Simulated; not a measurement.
# Charge state 0 of Si_C in SiC (F-43m)

How does the lattice of SiC (F-43m) respond to Si_C at charge 0, and which states lie at the filling edge? The model is a cell of 54 host atoms with 1 C taken out and 1 Si put in.

Method: plane-wave PAW DFT, r2SCAN; relaxation and single points of a defect supercell.

## (1) Starting point

The cell holds 54 atoms: 28 Si and 26 C. Cell: a = 9.242 Å, b = 9.242 Å, c = 9.242 Å, α = 60.0°, β = 60.0°, γ = 60.0°. It derives from SiC (space group F-43m). Nearest the centre at fractional (0.417, 0.417, 0.417): Si28 at 0.00 Å, Si29 at 1.89 Å, Si33 at 1.89 Å, Si45 at 1.89 Å, Si27 at 1.89 Å, C46 at 3.08 Å, C34 at 3.08 Å, C16 at 3.08 Å.

Screening for the image-charge correction: ε∞ = 7.06, ε0 = 10.43, computed on the host (DFPT, PBEsol, on the r2SCAN cell), and a cell off the functional's own equilibrium shifts the ionic part.

The cell's shortest repeat is 9.2 Å.

## (2) Relaxing the atoms, r2SCAN

Each atom starts 0.05 Å or so off its site in a random direction: a symmetric start keeps its symmetry, and would miss off-centre moves and Jahn–Teller distortions. Forces are taken on a 2×2×2 shifted mesh.

q0.relax/input.yaml

```yaml
crystal:
  lattice:
    - [0.0, 6.53488873, 6.53488873]
    - [6.53488873, 0.0, 6.53488873]
    - [6.53488873, 6.53488873, 0.0]
  atoms:
    - { symbol: Si, position: [0.0, 0.0, 0.0] }
    - { symbol: C, position: [0.08333333, 0.08333333, 0.08333333] }
    - { symbol: Si, position: [0.0, 0.0, 0.33333333] }
    - { symbol: C, position: [0.08333333, 0.08333333, 0.41666667] }
    - { symbol: Si, position: [0.0, 0.0, 0.66666667] }
    - { symbol: C, position: [0.08333333, 0.08333333, 0.75] }
    - { symbol: Si, position: [0.0, 0.33333333, 0.0] }
    - { symbol: C, position: [0.08333333, 0.41666667, 0.08333333] }
    - { symbol: Si, position: [0.0, 0.33333333, 0.33333333] }
    - { symbol: C, position: [0.08333333, 0.41666667, 0.41666667] }
    - { symbol: Si, position: [0.0, 0.33333333, 0.66666667] }
    - { symbol: C, position: [0.08333333, 0.41666667, 0.75] }
    - { symbol: Si, position: [0.0, 0.66666667, 0.0] }
    - { symbol: C, position: [0.08333333, 0.75, 0.08333333] }
    - { symbol: Si, position: [0.0, 0.66666667, 0.33333333] }
    - { symbol: C, position: [0.08333333, 0.75, 0.41666667] }
    - { symbol: Si, position: [0.0, 0.66666667, 0.66666667] }
    - { symbol: C, position: [0.08333333, 0.75, 0.75] }
    - { symbol: Si, position: [0.33333333, 0.0, 0.0] }
    - { symbol: C, position: [0.41666667, 0.08333333, 0.08333333] }
    - { symbol: Si, position: [0.33333333, 0.0, 0.33333333] }
    - { symbol: C, position: [0.41666667, 0.08333333, 0.41666667] }
    - { symbol: Si, position: [0.33333333, 0.0, 0.66666667] }
    - { symbol: C, position: [0.41666667, 0.08333333, 0.75] }
    - { symbol: Si, position: [0.33333333, 0.33333333, 0.0] }
    - { symbol: C, position: [0.41666667, 0.41666667, 0.08333333] }
    - { symbol: Si, position: [0.33333333, 0.33333333, 0.33333333] }
    - { symbol: Si, position: [0.41666667, 0.41666667, 0.41666667] }
    - { symbol: Si, position: [0.33333333, 0.33333333, 0.66666667] }
    - { symbol: C, position: [0.41666667, 0.41666667, 0.75] }
    - { symbol: Si, position: [0.33333333, 0.66666667, 0.0] }
    - { symbol: C, position: [0.41666667, 0.75, 0.08333333] }
    - { symbol: Si, position: [0.33333333, 0.66666667, 0.33333333] }
    - { symbol: C, position: [0.41666667, 0.75, 0.41666667] }
    - { symbol: Si, position: [0.33333333, 0.66666667, 0.66666667] }
    - { symbol: C, position: [0.41666667, 0.75, 0.75] }
    - { symbol: Si, position: [0.66666667, 0.0, 0.0] }
    - { symbol: C, position: [0.75, 0.08333333, 0.08333333] }
    - { symbol: Si, position: [0.66666667, 0.0, 0.33333333] }
    - { symbol: C, position: [0.75, 0.08333333, 0.41666667] }
    - { symbol: Si, position: [0.66666667, 0.0, 0.66666667] }
    - { symbol: C, position: [0.75, 0.08333333, 0.75] }
    - { symbol: Si, position: [0.66666667, 0.33333333, 0.0] }
    - { symbol: C, position: [0.75, 0.41666667, 0.08333333] }
    - { symbol: Si, position: [0.66666667, 0.33333333, 0.33333333] }
    - { symbol: C, position: [0.75, 0.41666667, 0.41666667] }
    - { symbol: Si, position: [0.66666667, 0.33333333, 0.66666667] }
    - { symbol: C, position: [0.75, 0.41666667, 0.75] }
    - { symbol: Si, position: [0.66666667, 0.66666667, 0.0] }
    - { symbol: C, position: [0.75, 0.75, 0.08333333] }
    - { symbol: Si, position: [0.66666667, 0.66666667, 0.33333333] }
    - { symbol: C, position: [0.75, 0.75, 0.41666667] }
    - { symbol: Si, position: [0.66666667, 0.66666667, 0.66666667] }
    - { symbol: C, position: [0.75, 0.75, 0.75] }
  host:
    repeats: [3, 3, 3]
    atoms:
      - { symbol: Si, position: [0.0, 0.0, 0.0] }
      - { symbol: C, position: [0.25, 0.25, 0.25] }
basis:
  ecutwfc: 500
  xc_grid: 2
hamiltonian:
  xc: r2scan
  pseudopotentials: { kind: paw, paw: { folder: soft_1 } }
kpoints:
  mp_grid: { grid: [2, 2, 2], shift: [0.5, 0.5, 0.5] }
scf:
  occupations: { method: fixed }
  max_iter: 100
output:
  forces: true
  charged_corrections:
    epsilon: 7.06
    static_epsilon: 10.43
    defect_position: [0.416667, 0.416667, 0.416667]
relax:
  f_tol: 0.02
  max_steps: 80
  random_displacement: { amplitude: 0.05, seed: 5665 }
checkpoint:
  write: "../q0.relax.run"
  compress: false
  write_wavefunctions: true
  write_every: 100000
```

Command:

```console
$ dft run input.yaml --threads 4 --pin off --max-ram 7536MiB --backend cpu --events-out ev --progress --plain --runs-dir out
```

Numbers of over 12 decimals in the logs are rounded to 6 here.

What it wrote:

```text
[... repeated set-up lines and file paths are left out, and long positions are rounded to six places ...]
Engine: dft, aarch64-unknown-linux-gnu
Pseudopotentials: kind: paw
Pseudopotential: Si, paw, valence charge 4, recommended cutoff 500 eV (meta_gga), soft_1/Si.paw
Pseudopotential: C, paw, valence charge 4, recommended cutoff 500 eV (meta_gga), soft_1/C.paw
Functional definition: r2SCAN
  parameter k0 = 0.174
  parameter k1 = 0.065
  parameter a1 = 4.9479
  exchange = r2scan_x(k0 = k0, k1 = k1, a1 = a1)
  correlation = r2scan_c
Crystal: 54 atoms, lattice volume = 558.142 Å³
Basis set: ecut = 500 eV, 14163 PW (Γ), exchange–correlation on 144×144×144 points (8 copies of the dense FFT grid, shifted against one another)
Bands: 162, of which v1, the nominal top of the filled ones, is band 108 counted from 1 (107 counted from 0)
Symmetry: 1 space group operations
k-points: 4 of 8 (time reversal used)
Non-local potential: Si, projectors of the file, l = 0: 2, l = 1: 2, l = 2: 1
Non-local potential: C, projectors of the file, l = 0: 2, l = 1: 2, l = 2: 1
PAW form: soft (Blöchl's): semilocal exchange-correlation on the pseudo side does not see the compensation charge
PAW frozen core: Si, regenerated for the run's functional (the file was generated under x = pbe(κ = 0.804, μ = 0.219515), c = pbe(β = 0.066725))
PAW frozen core: C, regenerated for the run's functional (the file was generated under x = pbe(κ = 0.804, μ = 0.219515), c = pbe(β = 0.066725))
PAW one-centre angular grid: Si, 302 points (default); XC on 160 Gauss nodes
PAW one-centre angular grid: C, 302 points (default); XC on 219 of its mesh's 2255 points in the sphere
Initial density: superposition of atomic densities (chi_scale 0.1, normalization cell, long waves kept (reshape's long-wave potential 0.17 eV rms))
Initial wavefunctions: pseudopotential atomic-orbital guess
Functional: x = r2scan, c = r2scan; τ floored in thin density (d = 2e-4 eV/Å³)
SCF iter   1: F=—  HF=-24470.980453 eV  |F-HF|=—  |Δ(HF+E_count)|=         —  Δρ=1.31e-1  dr2=1.18e2  dr2_τ=1.33e1  ethr=3.10e-3  ⟨swp⟩=6.0  Hψ=2317  notcnv=0  defer=207
preconditioner: auto → Resta (q_TF=auto, 2.329 Å⁻¹)  ε∞=3.9  [insulator: Δε(μ)=3.065 eV  Ē_g=13.449 eV  n_scr=112 (ndim 8)  ℏωp=23.1 eV  f_vac=0.000  ε∞_Penn≈3.9]
SCF iter   2: F=—  HF=-24441.980624 eV  |F-HF|=—  |Δ(HF+E_count)|=    2.90e1  Δρ=5.03e-2  dr2=1.39e1  dr2_τ=1.27e0  ethr=3.10e-3  ⟨swp⟩=3.5  Hψ=1427  notcnv=0  defer=204
SCF iter   3: F=—  HF=-24442.319136 eV  |F-HF|=—  |Δ(HF+E_count)|=   3.39e-1  Δρ=1.83e-2  dr2=1.31e0  dr2_τ=4.90e-2  ethr=3.10e-3  ⟨swp⟩=3.0  Hψ=894  notcnv=0  defer=203
SCF iter   4: F=—  HF=-24442.533645 eV  |F-HF|=—  |Δ(HF+E_count)|=   2.15e-1  Δρ=2.00e-3  dr2=1.60e-2  dr2_τ=1.76e-3  ethr=6.05e-4  ⟨swp⟩=3.0  Hψ=1018  notcnv=0  defer=206
SCF iter   5: F=—  HF=-24442.538005 eV  |F-HF|=—  |Δ(HF+E_count)|=   4.36e-3  Δρ=4.93e-4  dr2=1.29e-3  dr2_τ=1.50e-4  ethr=7.43e-6  ⟨swp⟩=2.0  Hψ=892  notcnv=0  defer=208
SCF iter   6: F=—  HF=-24442.538072 eV  |F-HF|=—  |Δ(HF+E_count)|=   6.76e-5  Δρ=1.44e-4  dr2=1.30e-4  dr2_τ=1.68e-5  ethr=5.97e-7  ⟨swp⟩=2.0  Hψ=972  notcnv=0  defer=208
SCF iter   7: F=-24442.538074 eV  HF=-24442.538074 eV  |F-HF|=6.16e-7  |Δ(HF+E_count)|=   1.47e-6  Δρ=3.24e-5  dr2=4.97e-6  dr2_τ=2.55e-7  ethr=4.63e-9  ⟨swp⟩=3.5  Hψ=2393  notcnv=0
SCF 1 converged in 7 iterations: F = -24442.538074 eV  dr2 = 4.97e-6
  greatest PAW one-centre occupation: 0.774 electrons in one spin orbital (limit 2), on the Si atom at site 27 (counted from 0), in its partial waves of l = 0
relax step   1: F+E_penalty+E_count = -24442.53807430 eV  Δ(F+E_penalty+E_count) = +0.000e0 eV  max|allowed force component| = 8.334e0 eV/Å  Δτ_max = 0.0000 Å  (7 SCF iters, dr2 threshold 1.00e-5 eV, accepted)
[... the SCF cycles and remarks between the steps are left out from here to the last step ...]
relax step   2: F+E_penalty+E_count = -24447.77258351 eV  Δ(F+E_penalty+E_count) = -5.235e0 eV  max|allowed force component| = 1.969e0 eV/Å  Δτ_max = 0.1972 Å  (5 SCF iters, dr2 threshold 1.00e-4 eV, accepted)
relax step   3: F+E_penalty+E_count = -24448.51191473 eV  Δ(F+E_penalty+E_count) = -7.393e-1 eV  max|allowed force component| = 1.595e-1 eV/Å  Δτ_max = 0.0840 Å  (5 SCF iters, dr2 threshold 1.00e-4 eV, accepted)
relax step   4: F+E_penalty+E_count = -24448.51676302 eV  Δ(F+E_penalty+E_count) = -4.848e-3 eV  max|allowed force component| = 1.106e-2 eV/Å  Δτ_max = 0.0096 Å  (4 SCF iters, dr2 threshold 1.59e-6 eV, accepted)
iter 1 solved again at ethr=4.16e-10 eV; its pass at ethr=3.10e-3 eV (dr2=8.98e-7 eV) is discarded
SCF iter   1: F=—  HF=-24448.516763 eV  |F-HF|=—  |Δ(HF+E_count)|=         —  Δρ=1.32e-5  dr2=8.98e-7  dr2_τ=7.34e-8  ethr=4.16e-10  ⟨swp⟩=1.0  Hψ=1532  notcnv=0  defer=199
SCF iter   2: F=—  HF=-24448.516763 eV  |F-HF|=—  |Δ(HF+E_count)|=   1.15e-7  Δρ=7.59e-6  dr2=2.77e-7  dr2_τ=6.45e-9  ethr=4.16e-10  ⟨swp⟩=2.0  Hψ=868  notcnv=0  defer=199
SCF iter   3: F=-24448.516763 eV  HF=-24448.516763 eV  |F-HF|=2.95e-9  |Δ(HF+E_count)|=   1.20e-7  Δρ=1.84e-6  dr2=1.84e-8  dr2_τ=2.53e-9  ethr=4.63e-11  ⟨swp⟩=4.0  Hψ=1898  notcnv=0
SCF 5 converged in 3 iterations: F = -24448.516763 eV  dr2 = 1.84e-8
relax step   5: F+E_penalty+E_count = -24448.51676324 eV  Δ(F+E_penalty+E_count) = -2.144e-7 eV  max|allowed force component| = 1.096e-2 eV/Å  Δτ_max = 0.0000 Å  (3 SCF iters, accepted)
NSCF: frozen V_eff on 4 k-points
the band table was solved once a step of the walk had ended and its energy, with any forces and stress, was formed, with the checks that follow a solve (3827 applications of the Hamiltonian). They found nothing against the state; [...]
iter 1 solved again at ethr=8.50e-12 eV; its pass at ethr=3.10e-3 eV (dr2=1.84e-8 eV) is discarded
SCF iter   1: F=—  HF=-24448.516763 eV  |F-HF|=—  |Δ(HF+E_count)|=         —  Δρ=1.84e-6  dr2=1.84e-8  dr2_τ=2.54e-9  ethr=8.50e-12  ⟨swp⟩=1.0  Hψ=1812  notcnv=0
SCF iter   2: F=-24448.516763 eV  HF=-24448.516763 eV  |F-HF|=2.58e-9  |Δ(HF+E_count)|=   3.75e-9  Δρ=1.09e-6  dr2=6.11e-9  dr2_τ=1.41e-10  ethr=8.50e-12  ⟨swp⟩=3.0  Hψ=1508  notcnv=0
SCF 6 converged in 2 iterations: F = -24448.516763 eV  dr2 = 6.11e-9
NSCF: frozen V_eff on 4 k-points
the band table was solved once a step of the walk had ended and its energy, with any forces and stress, was formed, with the checks that follow a solve (2432 applications of the Hamiltonian). They found nothing against the state; [...]
SCF converged after 2 iterations
Free energy (F): -24448.516763 eV
Harris-Foulkes:  -24448.516763 eV  (|F-HF|=2.58e-9)
Internal energy: -24448.516763 eV  (E = F + TS)
E sigma→0 (E₀):  -24448.516763 eV
Fermi energy:    10.115526 eV
--- Per-component energies (eV) ---
  E_band       = 724.485944
  E_kinetic    = 3592.611449
  E_local      = -2517.717195  (includes V_loc(G=0)·N_el)
  E_nonlocal   = 1198.278007
  E_hartree    = 867.902982
  E_xc         = -2755.341547
  E_vxc        = -3181.697126  (∫ρ·V_xc dr)
  E_paw        = -17157.697562  (= ΣΔE_a)
  E_vpaw       = -249.814089  (= ΣTr[D̂ρ^β])
  E_aug_tail   = 0.000409  (compensation charges beyond the density's cutoff)
  E_vtau       = 147.018575  (kinetic-family band-sum trace: ∫τ·v_τ [+ j·A + Jᵃ·Aᵃ] dr)
  E_ewald      = -7673.769059
  E_core_change = -2.784248  (= ΣΔE_core)
  E_smearing   = -0.000000  (= −TS)
  E_closure    = 0.000000  (closes the sum)
  Σ components = -24448.516763   (vs F -24448.516763, Δ=0.00e0)
--- Forces (eV/Å), atoms counted from 1 ---
  atom   1  Si     0.00216963     0.00237076     0.00123546
  atom   2  C     -0.00084057    -0.00023654    -0.00074166
  [... 9 atoms left out ...]
  atom  12  C      0.00301740     0.00823671    -0.00323348
  [... 3 atoms left out ...]
  atom  16  C      0.00628785    -0.00543547     0.00594082
  [... 10 atoms left out ...]
  atom  27  Si    -0.00777219    -0.01007628    -0.00723394
  atom  28  Si     0.00272901     0.00302878     0.00519743
  atom  29  Si     0.00928103     0.00340086    -0.00710063
  atom  30  C     -0.00242722    -0.00320382     0.00052193
  [... 2 atoms left out ...]
  atom  33  Si     0.00561307    -0.01019063     0.00365798
  atom  34  C     -0.00001166     0.00231557     0.00026656
  [... 10 atoms left out ...]
  atom  45  Si    -0.01092722     0.00692984     0.00095482
  atom  46  C     -0.00052093     0.00088750     0.00149868
  [... 8 atoms left out ...]
  max |Σ_I F_I| component: 1.59e-3 eV/Å
--- Band table (eV) ---
  k-point 0: bands = ["-6.6014", "-5.5183", "-4.8727", "-4.8723", [... 154 left out ...] "17.9286", "18.3116", "18.3901", "18.4333"]
  k-point 1: bands = ["-6.2401", "-5.8694", "-5.4970", "-5.1994", [... 154 left out ...] "18.1627", "18.1908", "18.2704", "18.3248"]
  [... further k-points left out ...]
--- Relaxed structure (5 steps of the walk, 5 accepted, 0 SCFs on fresh bases) ---
  F+E_penalty+E_count = -24448.51676324 eV   max|allowed force component| = 1.096e-2 eV/Å
  atoms:
    - { symbol: Si, position: [0.000268, 5.165910104103607e-6, -0.000297] }
    - { symbol: C, position: [0.083644, 0.083391, 0.083086] }
    [... 9 atoms left out ...]
    - { symbol: C, position: [0.077689, 0.416960, 0.754785] }
    [... 3 atoms left out ...]
    - { symbol: C, position: [0.077718, 0.755082, 0.416646] }
    [... 10 atoms left out ...]
    - { symbol: Si, position: [0.323066, 0.322790, 0.322541] }
    - { symbol: Si, position: [0.416853, 0.416576, 0.416326] }
    - { symbol: Si, position: [0.323047, 0.322743, 0.697645] }
    - { symbol: C, position: [0.417190, 0.416922, 0.754776] }
    [... 2 atoms left out ...]
    - { symbol: Si, position: [0.323062, 0.697902, 0.322474] }
    - { symbol: C, position: [0.417194, 0.755047, 0.416624] }
    [... 10 atoms left out ...]
    - { symbol: Si, position: [0.698177, 0.322826, 0.322458] }
    - { symbol: C, position: [0.755298, 0.416948, 0.416638] }
    [... 8 atoms left out ...]
```

Elapsed: 2.1 min, on 4 threads of Arm Neoverse V1, shared host; peak memory 2.7 GiB.

Step by step:

| step | energy less that of the first step (eV) | largest force component (eV/Å) |
| --- | --- | --- |
| 1 | 0.0000 | 8.3336 |
| 2 | -5.2345 | 1.9685 |
| 3 | -5.9738 | 0.1595 |
| 4 | -5.9787 | 0.0111 |
| 5 | -5.9787 | 0.0110 |

The atoms that moved most (Å, from the sites as typed, ahead of the random displacement, the mean shift of all atoms taken out):

| atom | dx | dy | dz | length |
| --- | --- | --- | --- | --- |
| Si27 | -0.137 | -0.136 | -0.137 | 0.237 |
| Si29 | 0.136 | 0.136 | -0.137 | 0.237 |
| Si45 | -0.137 | 0.136 | 0.137 | 0.236 |
| Si33 | 0.136 | -0.137 | 0.136 | 0.236 |
| C24 | -0.004 | 0.036 | -0.036 | 0.051 |
| C44 | -0.036 | -0.004 | 0.036 | 0.051 |
| C32 | -0.004 | -0.036 | 0.036 | 0.051 |
| C12 | 0.036 | -0.004 | -0.036 | 0.051 |

The largest force component ends at 0.0110 eV/Å, within the tolerance of 0.02 eV/Å. The energy fell by 5.98 eV, counted from the randomly displaced start.

Neighbours of Si28 at the end:

| atom | distance (Å) |
| --- | --- |
| Si29 | 2.123 |
| Si45 | 2.123 |
| Si33 | 2.123 |
| Si27 | 2.123 |
| C46 | 3.131 |
| C10 | 3.131 |
| C34 | 3.131 |
| C30 | 3.131 |
| C40 | 3.131 |
| C22 | 3.131 |
| C26 | 3.131 |
| C12 | 3.131 |
| C16 | 3.131 |
| C24 | 3.131 |
| C44 | 3.132 |
| C32 | 3.132 |

(Continued in part 2 of 2.)

[Logs are printed without paths, hosts, clocks, repeated set-up lines and the standing remarks that a program may print on its own settings, such as how far it seeks lower states.]

[Hosts, paths, dates, database ids (printed as entryN), source tags and the programs' standing remarks are cut or masked in the printed files.]

[A defect's name tells the site on which it was built; relaxed atoms can leave that site.]

[For some hosts the program warned that the k-mesh of the response run may be too coarse for force constants and the static dielectric constant; such warnings are not shown here.]
